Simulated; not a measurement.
## Where Cd_La puts its levels in the gap of La2O3 (P-3m1)

Aim: at which Fermi levels does Cd_La in La2O3 (P-3m1) change its charge? The model is a cell of 30 host atoms with 1 La taken out and 1 Cd put in.

Calculated with an electronic-structure code; place-levels on PBEsol runs: charge-transition levels and formation energies with image-charge correction and potential alignment at the atomic sites.

### Step 1. Set-up

The cell holds 30 atoms: 11 La, 18 O and 1 Cd. Its edges and angles: a = 7.194 Å, b = 7.194 Å, c = 11.718 Å, α = 74.2°, β = 74.2°, γ = 56.1°. It derives from La2O3 (space group P-3m1). Nearest the centre at fractional (0.711, 0.044, 0.541): Cd12 at 0.00 Å, O18 at 2.35 Å, O27 at 2.35 Å, O17 at 2.35 Å, O16 at 2.42 Å, O29 at 2.70 Å, O19 at 2.70 Å, O20 at 2.70 Å.

Structure file:

```xyz
30
Lattice="-1.9529 3.3826 6.0413 3.9059 0.0000 6.0413 5.8588 10.1477 0.0000" Properties=species:S:1:pos:R:3 pbc="T T T"
La    1.9529    1.1275    4.5588
La    0.0000    4.5101    4.5588
La    3.9059    2.2550    7.5239
La    1.9529    5.6376    7.5239
O     1.9529    1.1275    2.1388
O     3.9059    4.5101    8.1801
O     0.0000    2.2550    3.9025
O     1.9529    5.6376    9.9439
O     0.0000    0.0000    0.0000
O     1.9529    3.3826    6.0413
La    3.9059    4.5101    4.5588
Cd    1.9529    7.8927    4.5588
La    5.8588    5.6376    7.5239
La    3.9059    9.0202    7.5239
O     3.9059    4.5101    2.1388
O     5.8588    7.8927    8.1801
O     1.9529    5.6376    3.9025
O     3.9059    9.0202    9.9439
O     1.9529    3.3826    0.0000
O     3.9059    6.7651    6.0413
La    5.8588    7.8927    4.5588
La    3.9059   11.2752    4.5588
La    7.8117    9.0202    7.5239
La    5.8588   12.4028    7.5239
O     5.8588    7.8927    2.1388
O     7.8117   11.2752    8.1801
O     3.9059    9.0202    3.9025
O     5.8588   12.4028    9.9439
O     3.9059    6.7651    0.0000
O     5.8588   10.1477    6.0413
```

Screening for the image-charge correction: ε∞ = (4.91, 4.91, 4.84), ε0 = (26.37, 26.37, 27.12), computed on the host (DFPT, PBEsol).

The cell's shortest repeat is 6.8 Å.

### Step 2. The runs of each charge state

Levels follow from differences of total energies between charge states, each relaxed by itself.

Each atom starts 0.08 Å or so off its site in a random direction. Forces are taken at one point at (¼, ¼, ¼). The cell holds 1 electron more than the neutral one, with a uniform background that keeps it neutral on the whole.

One state's input; the others differ in charge, spin, start and seed, and in occupations where the table says so.

qm1.relax/input.yaml

```yaml
crystal:
  lattice:
    - [-1.95292927, 3.38257277, 6.04134102]
    - [3.90585859, -3.0e-08, 6.04134102]
    - [1.95292932, 3.38257274, 0.0]
  atoms:
    - { symbol: La, position: [0.21063455, 0.54396788, 0.12269879] }
    - { symbol: La, position: [0.71063455, 0.04396788, 0.62269879] }
    - { symbol: La, position: [0.28936545, 0.95603212, 0.37730121] }
    - { symbol: La, position: [0.78936545, 0.45603212, 0.87730121] }
    - { symbol: O, position: [0.01034767, 0.34368101, 0.32298566] }
    - { symbol: O, position: [0.51034767, 0.84368101, 0.82298566] }
    - { symbol: O, position: [0.48965233, 0.15631899, 0.17701434] }
    - { symbol: O, position: [0.98965233, 0.65631899, 0.67701434] }
    - { symbol: O, position: [0.0, 0.0, 0.0] }
    - { symbol: O, position: [0.5, 0.5, 0.5] }
  supercell: [1, 1, 3]
  defects: [{ substitution: { at: 11, symbol: Cd } }]
total_charge: -1
basis:
  ecutwfc: 420
  xc_grid: 2
hamiltonian:
  xc: pbesol
kpoints:
  mp_grid: { grid: [1, 1, 1], shift: [0.25, 0.25, 0.25] }
scf:
  occupations: { method: fixed }
  max_iter: 80
output:
  forces: true
  charged_corrections:
    epsilon: [4.91, 4.91, 4.84]
    static_epsilon: [26.37, 26.37, 27.12]
relax:
  f_tol: 0.02
  max_steps: 80
  random_displacement: { amplitude: 0.08, seed: 4381 }
checkpoint:
  write: "../qm1.relax.run"
  compress: false
  write_wavefunctions: true
  write_every: 100000
```

Started as:

```bash
$ dft run input.yaml --threads 2 --pin off --max-ram 3768MiB --backend cpu --events-out ev --progress --plain --runs-dir out
```

The run of this state that the levels use, under PBEsol:

qm1.point/input.yaml

```yaml
crystal:
  checkpoint: "../qm1.relax.run"
  host: checkpoint
total_charge: -1
basis:
  ecutwfc: 420
  xc_grid: 2
hamiltonian:
  xc: pbesol
kpoints:
  mp_grid: { grid: [1, 1, 1], shift: [0.25, 0.25, 0.25] }
scf:
  occupations: { method: fixed }
  max_iter: 80
output:
  forces: true
  eigenvalues: true
  charged_corrections:
    epsilon: [4.91, 4.91, 4.84]
    static_epsilon: [26.37, 26.37, 27.12]
    defect_position: [0.710215, 0.043549, 0.541039]
  eigenstates: { localisation: true }
  populations: true
  band_densities: [{ bands: [v1, v1] }, { bands: [c1, c1] }]
  write_density: true
  write_potential: true
  volumetric_format: npy
checkpoint:
  read: "../qm1.relax.run"
  write: "../qm1.point.run"
  compress: false
  write_wavefunctions: false
  write_every: 100000
```

Relaxations under PBEsol at one point at (¼, ¼, ¼); times on 2 threads of Arm Neoverse V2, shared host:

| charge | moment (μB) | occupations | outcome | steps | largest displacement against the far atoms (Å) | time |
| --- | --- | --- | --- | --- | --- | --- |
| −1 | 0 | fixed | converged | 7 | 0.34 | 43 s |
| 0 | 1 | fixed | converged | 12 | 0.37 | 3.6 min |

Single points under PBEsol at one point at (¼, ¼, ¼); times on 2 threads of Arm Neoverse V2, shared host:

| charge | moment (μB) | occupations | outcome | time |
| --- | --- | --- | --- | --- |
| −1 | 0 | fixed | converged | 7 s |
| 0 | 1 | fixed | converged | 21 s |

Distances (Å) from Cd12 to the nearest atoms after relaxation with PBEsol:

| charge | moment (μB) | 1. | 2. | 3. | 4. | 5. | 6. |
| --- | --- | --- | --- | --- | --- | --- | --- |
| −1 | 0 | O 2.20 | O 2.21 | O 2.21 | O 2.31 | O 3.07 | O 3.11 |
| 0 | 1 | O 2.20 | O 2.20 | O 2.20 | O 2.31 | O 3.08 | O 3.14 |

### Step 3. Placing the levels, PBEsol

A charged cell interacts with its images and the background, and its potential has another zero than the host's. place-levels removes the first by a point-charge model, screened by the static dielectric constant since the ions have relaxed around the charge, and the second by comparing potentials at atoms far from the defect.

The host is a run of the defect-free crystal in the same cutoffs, grids and k-points, so that basis and sampling errors cancel in part in the differences. Chemical potentials are energies per atom of La (dhcp) and Cd (hcp), run with the same functional and cutoff.

levels.point.yaml

```yaml
host:
  run: host.point.run
states: [qm1.point.run, q0_M1.point.run]
geometry_from:
  qm1.point.run: qm1.relax.run
  q0_M1.point.run: q0_M1.relax.run
  host.point.run: host.relax.run
chemical_potentials:
  La:
    energy: -6161.276904
    dataset: "<sha256 of the dataset>"
  Cd:
    energy: -8184.064805
    dataset: <sha256 of the dataset>
```

Started as:

```bash
$ dft place-levels levels.point.yaml -- --threads 2 --pin off --max-ram 3768MiB
```

Numbers of over 12 decimals in the logs are rounded to 6 here.

The log of the run:

```text
[... repeated set-up lines and file paths are left out, and long positions are rounded to six places ...]
(0/-1) 0.047 eV above the valence edge, 3.727 eV under the conduction edge
formation energy of charge 0: +7.743 eV with the Fermi level at the valence edge
formation energy of charge -1: +7.791 eV with the Fermi level at the valence edge
  edges by pbesol of host.levels_from (<dir>), its mesh sampled to repeats of 6.77 Å (the valence edge +0.064 eV and the conduction edge -0.099 eV from those of the host's own run), gap 3.774 eV; the host is sampled to repeats of 6.77 Å
  the defect's cells are sampled to repeats of 6.77 Å, like sampling
  charge 0: +0.000 eV for its dipole among its images, +0.000 omitted
  charge -1: -86092.9788 eV with its correction of +0.305 eV, at epsilon [26.37, 26.37, 27.12], aligned at sites: -0.2171 eV, mean over 22 atomic sites at or beyond 3.38 Å from the host's site at [0.7111, 0.0441, 0.5408] by the defect at [0.7102, 0.0435, [...]
  of states[1] (q0_M1.point.run): its displacements don't fall off away from the defect: farther atoms stand 0.05 Å off the host's places. [...]
  of states[0] (qm1.point.run): how wide its charge is, is not read beside other atoms or cores, and a band state would take no correction. [...]
Finding the band edges on the unit cell
scf.lower_state_search is light: the run mostly follows only what its SCF or, in some runs, a test of equal spin channels shows. [...]
Engine: dft, aarch64-unknown-linux-gnu
Pseudopotentials: kind: paw
Pseudopotential: La, paw, valence charge 11, recommended cutoff 420 eV (normal), La.paw, content sha256 <sha256 of the dataset>
Pseudopotential: O, paw, valence charge 6, recommended cutoff 420 eV (normal), O.paw, content sha256 <sha256 of the dataset>
Functional definition: PBEsol
  name "PBEsol"
  cite "Perdew et al., Phys. Rev. Lett. 100, 136406 (2008) doi:10.1103/PhysRevLett.100.136406"
  cite "Perdew, Burke & Ernzerhof, Phys. Rev. Lett. 77, 3865 (1996) doi:10.1103/PhysRevLett.77.3865"
  parent pbesol
  exchange = pbesol_x
  correlation = pbesol_c
Crystal: 10 atoms, lattice volume = 159.635 Å³
Basis set: ecut = 420 eV, 3077 PW (Γ), exchange–correlation on 100×100×54 points (8 copies of the dense FFT grid, shifted against one another)
Bands: 50, of which v1, the nominal top of the filled ones, is band 40 counted from 1 (39 counted from 0)
Symmetry: 4 space group operations
Space group: P-1 (ITA 2), of the structure as read, at distance tolerance 5.4e-5 Å
k-points: 3
Non-local potential: La, projectors of the file, l = 0: 3, l = 1: 2, l = 2: 2, l = 3: 3
Non-local potential: O, projectors of the file, l = 0: 2, l = 1: 2, l = 2: 1
PAW form: soft (Blöchl's): semilocal exchange-correlation on the pseudo side does not see the compensation charge
PAW frozen core: La, regenerated for the run's functional, and the local potential with it (the file was generated under x = pbe(κ = 0.804, μ = 0.219515), c = pbe(β = 0.066725))
PAW frozen core: O, regenerated for the run's functional, and the local potential with it (the file was generated under x = pbe(κ = 0.804, μ = 0.219515), c = pbe(β = 0.066725))
PAW one-centre angular grid: La, 590 points (default); XC on 64 Gauss nodes
PAW one-centre angular grid: O, 110 points (default); XC on 64 Gauss nodes
Initial density: superposition of atomic densities (neutral atoms: chi_scale 0, normalization atom), corrected by the library's trained network
Initial wavefunctions: pseudopotential atomic-orbital guess
Functional: x = pbesol(κ = 0.804, μ = 0.123457), c = pbesol(β = 0.046)
SCF iter   1: F=—  HF=-28029.358628 eV  |F-HF|=—  |Δ(HF+E_count)|=         —  Δρ=1.50e-2  dr2=3.16e-1  ethr=1.77e-3  ⟨swp⟩=4.7  Hψ=587  notcnv=0  defer=19
all-band conjugate gradients solve this SCF's bands
preconditioner: auto → Resta (q_TF=auto, 2.432 Å⁻¹)  ε∞=5.0  [insulator: Δε(μ)=3.792 eV  Ē_g=12.402 eV  n_scr=38 (ndim 8)  ℏωp=24.9 eV  f_vac=0.022  ε∞_Penn≈5.0]
SCF iter   2: F=—  HF=-28029.300881 eV  |F-HF|=—  |Δ(HF+E_count)|=   5.77e-2  Δρ=5.47e-3  dr2=3.63e-2  ethr=3.94e-4  ⟨swp⟩=3.0  Hψ=292  notcnv=0  defer=24
SCF iter   3: F=—  HF=-28029.293745 eV  |F-HF|=—  |Δ(HF+E_count)|=   7.14e-3  Δρ=1.38e-3  dr2=2.28e-3  ethr=4.54e-5  ⟨swp⟩=3.0  Hψ=218  notcnv=0  defer=24
SCF iter   4: F=—  HF=-28029.294360 eV  |F-HF|=—  |Δ(HF+E_count)|=   6.15e-4  Δρ=9.09e-4  dr2=1.24e-3  ethr=2.85e-6  ⟨swp⟩=3.0  Hψ=257  notcnv=0  defer=24
SCF iter   5: F=—  HF=-28029.294156 eV  |F-HF|=—  |Δ(HF+E_count)|=   2.04e-4  Δρ=1.60e-4  dr2=3.64e-5  ethr=1.55e-6  ⟨swp⟩=2.0  Hψ=191  notcnv=0  defer=24
SCF iter   6: F=—  HF=-28029.294174 eV  |F-HF|=—  |Δ(HF+E_count)|=   1.85e-5  Δρ=4.98e-5  dr2=3.79e-6  ethr=4.55e-8  ⟨swp⟩=2.0  Hψ=271  notcnv=0  defer=24
SCF iter   7: F=—  HF=-28029.294175 eV  |F-HF|=—  |Δ(HF+E_count)|=   3.59e-7  Δρ=1.11e-5  dr2=2.06e-7  ethr=4.74e-9  ⟨swp⟩=2.0  Hψ=214  notcnv=0  defer=24
SCF iter   8: F=-28029.294175 eV  HF=-28029.294175 eV  |F-HF|=1.86e-8  |Δ(HF+E_count)|=   2.72e-7  Δρ=2.39e-6  dr2=1.58e-8  ethr=1.25e-10  ⟨swp⟩=17.0  Hψ=652  notcnv=0
SCF 1 converged in 8 iterations: F = -28029.294175 eV  dr2 = 1.58e-8
  greatest PAW one-centre occupation: 0.973 electrons in one spin orbital (limit 2), on the La atom at site 3 (counted from 0), in its partial waves of l = 0
NSCF: frozen V_eff on 112 k-points
NSCF: frozen V_eff on 112 k-points
[...]
SCF converged after 8 iterations
Free energy (F): -28029.294175 eV
Harris-Foulkes:  -28029.294175 eV  (|F-HF|=1.86e-8)
Internal energy: -28029.294175 eV  (E = F + TS)
E sigma→0 (E₀):  -28029.294175 eV
Fermi energy:    9.836963 eV
--- Per-component energies (eV) ---
  E_band       = 4.537351
  E_kinetic    = 1824.507343
  E_local      = -3000.793584  (includes V_loc(G=0)·N_el)
  E_nonlocal   = 681.800508
  E_hartree    = 1067.409382
  E_xc         = -997.311394
  E_vxc        = -1158.784374  (∫ρ·V_xc dr)
  E_paw        = -22231.076305  (= ΣΔE_a)
  E_vpaw       = -477.027349  (= ΣTr[D̂ρ^β])
  E_aug_tail   = 0.014491  (compensation charges beyond the density's cutoff)
  E_ewald      = -5374.734381
  E_core_change = 0.889765  (= ΣΔE_core)
  E_smearing   = -0.000000  (= −TS)
  E_closure    = 0.000000  (closes the sum)
  Σ components = -28029.294175   (vs F -28029.294175, Δ=0.00e0)
  [band-id]    e_kinetic+e_local+e_nonlocal+2·e_hartree+e_vxc+e_vpaw+e_augmentation_tail = 4.535799   (vs E_band 4.537351, Δ=-1.55e-3)
--- Band table (eV) ---
  k-point 0: bands = ["-19.7743", "-19.5548", "-19.5474", "-19.4952", [... 42 left out ...] "15.1509", "15.1708", "15.1746", "15.2507"]
  k-point 1: bands = ["-19.6203", "-19.5129", "-19.5051", "-19.4769", [... 42 left out ...] "15.0014", "15.1310", "15.1723", "15.2470"]
  [... further k-points left out ...]
  band table: 50 of 50 bands, residual norms ≤ 1.0e-3 eV; checked for missing levels (by up to 5 random probe vectors, on a GPU possibly others besides, in at most 1 round, or by a solve in the whole basis): settled at every k-point
Analysis tables were printed to stdout; those that stand in <dir> are files there too
```

Wall time 99 s (2 threads of Arm Neoverse V2, shared host).

Reading the cycles: dr2 is the Hartree energy of the density residual (eV), the measure of convergence; HF is the Harris–Foulkes estimate of the energy, which meets the free energy F at convergence.

Under PBEsol the gap is 3.77 eV, (0/−1) 0.05 eV.

Levels between the charges placed, in eV above the valence top:

|  | gap (eV) | (0/−1) |
| --- | --- | --- |
| PBEsol | 3.77 | 0.05 |

Corrections by state:

| charge | moment (μB) | image terms and alignment (eV) | band filling (eV) | ε used | over the lowest of its charge, as the program ranks them, band filling apart (eV) |
| --- | --- | --- | --- | --- | --- |
| 0 | 1.0 | 0.000 | - | - | 0.000 |
| −1 | 0.0 | 0.305 | - | principal values (26.37, 26.37, 27.12) | 0.000 |

From the program's caveats on the states, each cut to its opening words:

- charge 0 (1 μB): its displacements don't fall off away from the defect: farther atoms stand 0.05 Å off the host's places
- charge −1: how wide its charge is, is not read beside other atoms or cores, and a band state would take no correction
- charge −1: its alignment with the host at atomic sites is doubtful: the mean over the far sites moves by -0.0525 eV from their farther parts to their nearer, more than [...]
- charge −1: its displacements don't fall off away from the defect: farther atoms stand 0.043 Å off the host's places

The host's formation energy from the elements is -3.465 eV per atom; it sets how far the chemical potentials can move.

Limit set by the element alone; other compounds of these elements are not counted. Chemical potentials from the elements' reference states: La 0.00 eV, O -5.77 eV, Cd 0.00 eV. Formation energy by charge state (La-rich; gap 3.77 eV):

| charge | at valence top (eV) | at conduction bottom (eV) | correction included (eV) |
| --- | --- | --- | --- |
| 0 | 7.74 | 7.74 | 0.00 |
| −1 | 7.79 | 4.02 | 0.31 |

(Fermi level (eV), lowest formation energy (eV)): (0.00, 7.74), (0.34, 7.45), (0.69, 7.10), (1.03, 6.76), (1.37, 6.42), (1.71, 6.08), (2.06, 5.73), (2.40, 5.39), (2.75, 5.04), (3.09, 4.70), (3.43, 4.36), (3.77, 4.02)

Limit set by the element alone; other compounds of these elements are not counted. Chemical potentials from the elements' reference states: O 0.00 eV, La -8.66 eV, Cd 0.00 eV. Formation energy by charge state (O-rich; gap 3.77 eV):

| charge | at valence top (eV) | at conduction bottom (eV) | correction included (eV) |
| --- | --- | --- | --- |
| 0 | -0.92 | -0.92 | 0.00 |
| −1 | -0.87 | -4.65 | 0.31 |

| Fermi level (eV) | lowest formation energy (eV) |
| --- | --- |
| 0.00 | -0.92 |
| 0.34 | -1.21 |
| 0.69 | -1.56 |
| 1.03 | -1.90 |
| 1.37 | -2.24 |
| 1.71 | -2.59 |
| 2.06 | -2.93 |
| 2.40 | -3.27 |
| 2.75 | -3.62 |
| 3.09 | -3.96 |
| 3.43 | -4.30 |
| 3.77 | -4.65 |

### Step 4. Placing the levels, r2SCAN

r2SCAN on the same structure is run to see how far the result rests on the functional, though not on the errors that semilocal functionals share.

qm1.r2scan/input.yaml, as its differences from qm1.point/input.yaml of step 2:

```diff
@@ -5,6 +5,6 @@
 basis:
-  ecutwfc: 420
+  ecutwfc: 500
   xc_grid: 2
 hamiltonian:
-  xc: pbesol
+  xc: r2scan
 kpoints:
@@ -12,3 +12,3 @@
 scf:
-  occupations: { method: fixed }
+  occupations: { method: fermi_dirac, width: 0.01 }
   max_iter: 80
@@ -27,5 +27,5 @@
   volumetric_format: npy
+  elf: true
 checkpoint:
-  read: "../qm1.relax.run"
-  write: "../qm1.point.run"
+  write: "../qm1.r2scan.run"
   compress: false
```

It took 21 s on 2 threads; peak memory 1.1 GiB.

levels.r2scan.yaml

```yaml
host:
  run: host.r2scan.run
states: [qm1.r2scan.run, q0_M1.r2scan.run]
geometry_from:
  qm1.r2scan.run: qm1.relax.run
  q0_M1.r2scan.run: q0_M1.relax.run
  host.r2scan.run: host.relax.run
chemical_potentials:
  La:
    energy: -6264.678007
    dataset: "<sha256 of the dataset>"
  Cd:
    energy: -8268.18503
    dataset: <sha256 of the dataset>
```

Started as:

```bash
$ dft place-levels levels.r2scan.yaml -- --threads 2 --pin off --max-ram 3768MiB
```

The log of the run:

```text
(0/-1) 0.086 eV above the valence edge, 4.169 eV under the conduction edge
formation energy of charge 0: +8.017 eV with the Fermi level at the valence edge
formation energy of charge -1: +8.103 eV with the Fermi level at the valence edge
  edges by r2scan, gap 4.255 eV; the host is sampled to repeats of 6.77 Å
[... the lines on each state left out ...]
```

Elapsed: 0.11 s, on 2 threads.

Under r2SCAN the gap is 4.25 eV, (0/−1) 0.09 eV; the stage before (PBEsol) gave a gap of 3.77 eV and levels within 0.04 eV of these.

### Step 5. A changed set-up

In this try the input is made faulty on purpose, to show what that does.

Another version of the file is tried.

levels.try0.yaml is levels.point.yaml with these lines changed:

```diff
-  La:
-    energy: -6161.276904
-    dataset: "<sha256 of the dataset>"
-  Cd:
-    energy: -8184.064805
-    dataset: <sha256 of the dataset>
+  La: -6161.276904
+  Cd: -8184.064805
```

Started as:

```bash
$ dft place-levels levels.try0.yaml -- --threads 2 --pin off --max-ram 3768MiB
```

The log of the run:

```text
Error: YAML parse error: error: line 9 column 3: chemical_potentials.Cd: expected a mapping of `energy` and `dataset` (the content sha256 that the runs behind the energy print of the element's pseudopotential file), got a number
  --> <input>:9:3
   |
 7 |   host.point.run: host.relax.run
 8 | chemical_potentials:
 9 |   La: -6161.276904
   |   ^ chemical_potentials.Cd: expected a mapping of `energy` and `dataset` (the content sha256 that the runs behind the energy print of the element's pseudopotential file), got a number
10 |   Cd: -8184.064805
   |
```

The job ended after 0.01 s (2 threads of Arm Neoverse V2, shared host).

The change: chemical potentials as bare numbers.

No levels were formed: the file was rejected.

### Step 6. The ladder

Levels between neighbouring charges, in eV above each run's own valence top:

|  | gap (eV) | (0/−1) | CPU time a state at this stage (restarts are quicker than cold starts) |
| --- | --- | --- | --- |
| PBEsol, (¼, ¼, ¼) | 3.77 | 0.05 | 27 s |
| r2SCAN on PBEsol structures, (¼, ¼, ¼) | 4.25 | 0.09 | 2.1 min |

### Step 7. Outcome

| Property | Result |
| --- | --- |
| gap of the host | 3.77 eV (PBEsol) |
| level (0/minus 1) | 0.05 eV above the valence top |
| lowest of the charges placed, just above the valence top (0.02 eV) | 0 |
| lowest of the charges placed, just below the conduction bottom (0.02 eV) | −1 |
| lowest formation energy at mid-gap of the charges run, La-rich | 5.90 eV |
| lowest formation energy at mid-gap of the charges run, O-rich | -2.76 eV |

Of the charges placed (−1 and 0), the lowest changes at 0.05 eV (0/−1) above the valence top, in a gap of 3.77 eV. (0/−1) lies nearer to a band edge than the share of the finite-size correction in it (0.31 eV), and that correction holds for a localised charge alone. (0/−1) lies 0.05 eV from a band edge, less than the doubt on such levels. Charges above 0 and below −1 were not placed, so these runs say nothing of levels that involve them. States placed: 0 at 1 μB; −1 at 0 μB. Other spin states or structures, where not listed, weren't placed. Cd is taken at its element; compounds, which aren't counted here, bound the chemical potentials and would shift these formation energies. The lowest formation energy (O-rich) is negative across the gap, so the defect would form by itself: these chemical potentials lie beyond what competing compounds allow, or the host is unstable against it. The program doubts the alignment of potentials for at least one state, a sign that the cell is small. What this leaves open: one k-point off the zone centre stands for the whole zone; the images are only 6.8 Å apart; PBEsol makes the gap too small and tends to spread out bound carriers; where a gas molecule sets a chemical potential or the host's formation energy, its binding is uncorrected; spin–orbit coupling, which can matter with heavy atoms, is left out.

[Logs are printed without paths, hosts, clocks, repeated set-up lines and the standing remarks that a program may print on its own settings, such as how far it seeks lower states.]

[Hosts, paths, dates, database ids (printed as entryN), source tags and the programs' standing remarks are cut or masked in the printed files.]

[Where a table of states has a column of steps, it counts the stored structures, which are thinned; the runs took as many ionic steps or more.]

[A defect's name tells the site on which it was built; relaxed atoms can leave that site.]

[For some hosts the program warned that the k-mesh of the response run may be too coarse for force constants and the static dielectric constant; such warnings are not shown here.]
